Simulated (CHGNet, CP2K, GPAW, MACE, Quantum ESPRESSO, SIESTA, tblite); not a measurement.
## Finding the fault: CP2K, generalised stacking fault on (110) of BePd (80 atoms)

Program: CP2K 2026.2, a calculation on a cell of 40 Be and 40 Pd, 11.1 Å³ an atom.

Input file input.inp:

```
&GLOBAL
  PROJECT cell
  RUN_TYPE ENERGY_FORCE
  PRINT_LEVEL LOW
&END GLOBAL
&FORCE_EVAL
  METHOD QS
  STRESS_TENSOR ANALYTICAL
  &DFT
    BASIS_SET_FILE_NAME BASIS_MOLOPT
    POTENTIAL_FILE_NAME GTH_POTENTIALS
    &MGRID
      CUTOFF 120
      REL_CUTOFF 50
    &END MGRID
    &QS
      EPS_DEFAULT 1.0E-12
    &END QS
    &SCF
      SCF_GUESS ATOMIC
      EPS_SCF 1.0E-06
      MAX_SCF 60
      ADDED_MOS 64
      &DIAGONALIZATION
        ALGORITHM STANDARD
      &END DIAGONALIZATION
      &SMEAR ON
        METHOD FERMI_DIRAC
        ELECTRONIC_TEMPERATURE [K] 580
      &END SMEAR
      &MIXING
        METHOD BROYDEN_MIXING
        ALPHA 0.15
        NBROYDEN 8
      &END MIXING
      &PRINT
        &RESTART OFF
        &END RESTART
      &END PRINT
    &END SCF
    &XC
      &XC_FUNCTIONAL PBE
      &END XC_FUNCTIONAL
    &END XC
    &PRINT
      &MULLIKEN ON
      &END MULLIKEN
      &HIRSHFELD ON
        SHAPE_FUNCTION DENSITY
      &END HIRSHFELD
      &MO ON
        EIGENVALUES T
        OCCUPATION_NUMBERS T
        MO_INDEX_RANGE 429 452
        &EACH
          QS_SCF 0
        &END EACH
        ADD_LAST NUMERIC
      &END MO
    &END PRINT
  &END DFT
  &SUBSYS
    &CELL
      A 5.62600 0.00000 0.00000
      B 0.00000 7.95637 0.00000
      C 0.70325 0.00000 19.89091
    &END CELL
    &COORD
      SCALED
      Be 0.87783 0.00250 0.99954
      Pd 0.23768 0.99781 0.10060
      Be 0.36842 0.00096 0.00178
      Pd 0.73815 0.99774 0.09866
      Be 0.87388 0.50472 0.99966
      Pd 0.23008 0.50062 0.09757
      Be 0.36903 0.50276 0.99978
      Pd 0.74220 0.50614 0.10120
      Be 0.98366 0.24899 0.09885
      Pd 0.22386 0.24793 0.19886
[... 66 atom lines left out ...]
      Be 0.88637 0.74911 0.89776
      Pd 0.11403 0.75055 0.00001
      Be 0.38927 0.75436 0.90023
      Pd 0.62500 0.74864 0.99622
    &END COORD
    &KIND Be
      BASIS_SET DZVP-MOLOPT-SR-GTH-q4
      POTENTIAL GTH-PBE-q4
    &END KIND
    &KIND Pd
      BASIS_SET DZVP-MOLOPT-SR-GTH-q18
      POTENTIAL GTH-PBE-q18
    &END KIND
  &END SUBSYS
  &PRINT
    &FORCES ON
    &END FORCES
    &STRESS_TENSOR ON
    &END STRESS_TENSOR
  &END PRINT
&END FORCE_EVAL
```

On the command line:

```sh
$ OMP_NUM_THREADS=2 cp2k.psmp -i input.inp > output.txt
```

Numbers of over 12 decimals in the logs are rounded to 6 here.

Log:

```text
CP2K| version string:                                       CP2K version 2026.2
 CP2K| Input file name                                                 input.inp
 GLOBAL| Basis set file name                                        BASIS_MOLOPT
 GLOBAL| Potential file name                                      GTH_POTENTIALS
 GLOBAL| Run type                                                   ENERGY_FORCE
 GLOBAL| Total number of message passing processes                             1
 GLOBAL| Number of threads for this process                                    2
 TOTAL NUMBERS AND MAXIMUM NUMBERS
  Total number of            - Atomic kinds:                                   2
                             - Atoms:                                         80
                             - Shell sets:                                    80
                             - Shells:                                       440
                             - Primitive Cartesian functions:                480
                             - Cartesian basis functions:                   1440
[... lines left out ...]
                        Smear method:                                FERMI_DIRAC
[... lines left out ...]
 Number of electrons:                                                        880
[... lines left out ...]
  Step     Update method    Convergence         Total energy    Change
[... lines left out ...]
  *** SCF run converged in    18 steps ***
[... lines left out ...]
  Fermi energy:                                                 0.478460
  Total energy:                                             -5680.055664
  Total energy (extrapolated to T->0):                      -5680.051006
[... lines left out ...]
 MO| E(Fermi):            0.478460 a.u.         13.019568 eV
 !-----------------------------------------------------------------------------!
                     Mulliken Population Analysis
 #  Atom  Element  Kind  Atomic population                           Net charge
       1     Be       1          3.500386                              0.499614
       2     Pd       2         18.531901                             -0.531901
       3     Be       1          3.488887                              0.511113
[...]
79     Be       1          3.483493                              0.516507
      80     Pd       2         18.515678                             -0.515678
 # Total charge                            880.000000                  0.000000
 !-----------------------------------------------------------------------------!
 !-----------------------------------------------------------------------------!
                           Hirshfeld Charges
  #Atom  Element  Kind  Ref Charge     Population                    Net charge
      1       Be     1       4.000          4.248                        -0.248
      2       Pd     2      18.000         17.754                         0.246
      3       Be     1       4.000          4.238                        -0.238
[...]
79       Be     1       4.000          4.244                        -0.244
     80       Pd     2      18.000         17.757                         0.243
  Total Charge                                                           -0.011
 !-----------------------------------------------------------------------------!
 ENERGY| Total FORCE_EVAL ( QS ) energy [hartree]          -5680.055685
 FORCES| Atomic forces [hartree/bohr]
 FORCES|   Atom     x               y               z               |f|
 FORCES|      1 -2.14627003E-01 -2.75740557E-01  1.75366788E-01   3.90961783E-01
 FORCES|      2 -1.25550036E-02  8.08960501E-03  7.84909711E-03   1.68724079E-02
 FORCES|      3  1.69224880E-01 -1.05382746E-01 -6.16861250E-01   6.48274930E-01
[...]
FORCES|     79  6.42921316E-02  3.80698307E-01  3.97655357E-01   5.54251263E-01
 FORCES|     80  2.25498006E-03 -3.30720722E-03  8.48156594E-03   9.37867344E-03
 FORCES| Sum     3.89110627E-01 -2.17732025E+00  7.72138585E-01
 FORCES| Total atomic force                                       2.34271819E+00
 STRESS| Analytical stress tensor [bar]
 STRESS|                        x                   y                   z
 STRESS|      x        2.13288550690E+05  -1.00810091691E+03  -1.11500451839E+04
 STRESS|      y       -1.00810091691E+03   1.75578784911E+05   7.75486886073E+02
 STRESS|      z       -1.11500451839E+04   7.75486886073E+02   2.55722462060E+05
 STRESS| 1/3 Trace                                             2.14863265887E+05
```

Run time: 5.1 min. Hardware: 2 threads of Arm Neoverse V1, shared host; peak memory 0.79 GiB.

Banners, paths, timers and routine set-up lines are dropped from the logs unmarked, and long logs keep their key lines alone; longer cuts are marked.

Against a plane-wave PBE reference and this program's sound run:

* r.m.s. difference of force components: 11080 meV/Å
* longest difference of force vectors: 48670 meV/Å
* force difference over r.m.s. force: 3398 %
* slope of forces against the reference's: -0.1815
* energy less the same-level run's: -810.8 meV/atom
* r.m.s. force difference from the same-level run: 11080 meV/Å

Why should this run not be trusted?

A grid cutoff far too low: cutoff 120 Ry. The sound run has cutoff 600 Ry.

The run converged all the same, so the exit status doesn't show the fault.

[Also dropped from logs without a mark: logging warnings of Python, and SIESTA's first energy breakdown and zero terms.]

[Logs are printed without paths, hosts, clocks, repeated set-up lines and the standing remarks that a program may print on its own settings, such as how far it seeks lower states.]

[Hosts, paths, dates, database ids (printed as entryN), source tags and the programs' standing remarks are cut or masked in the printed files.]

[This study's Quantum ESPRESSO runs used version 7.5.]
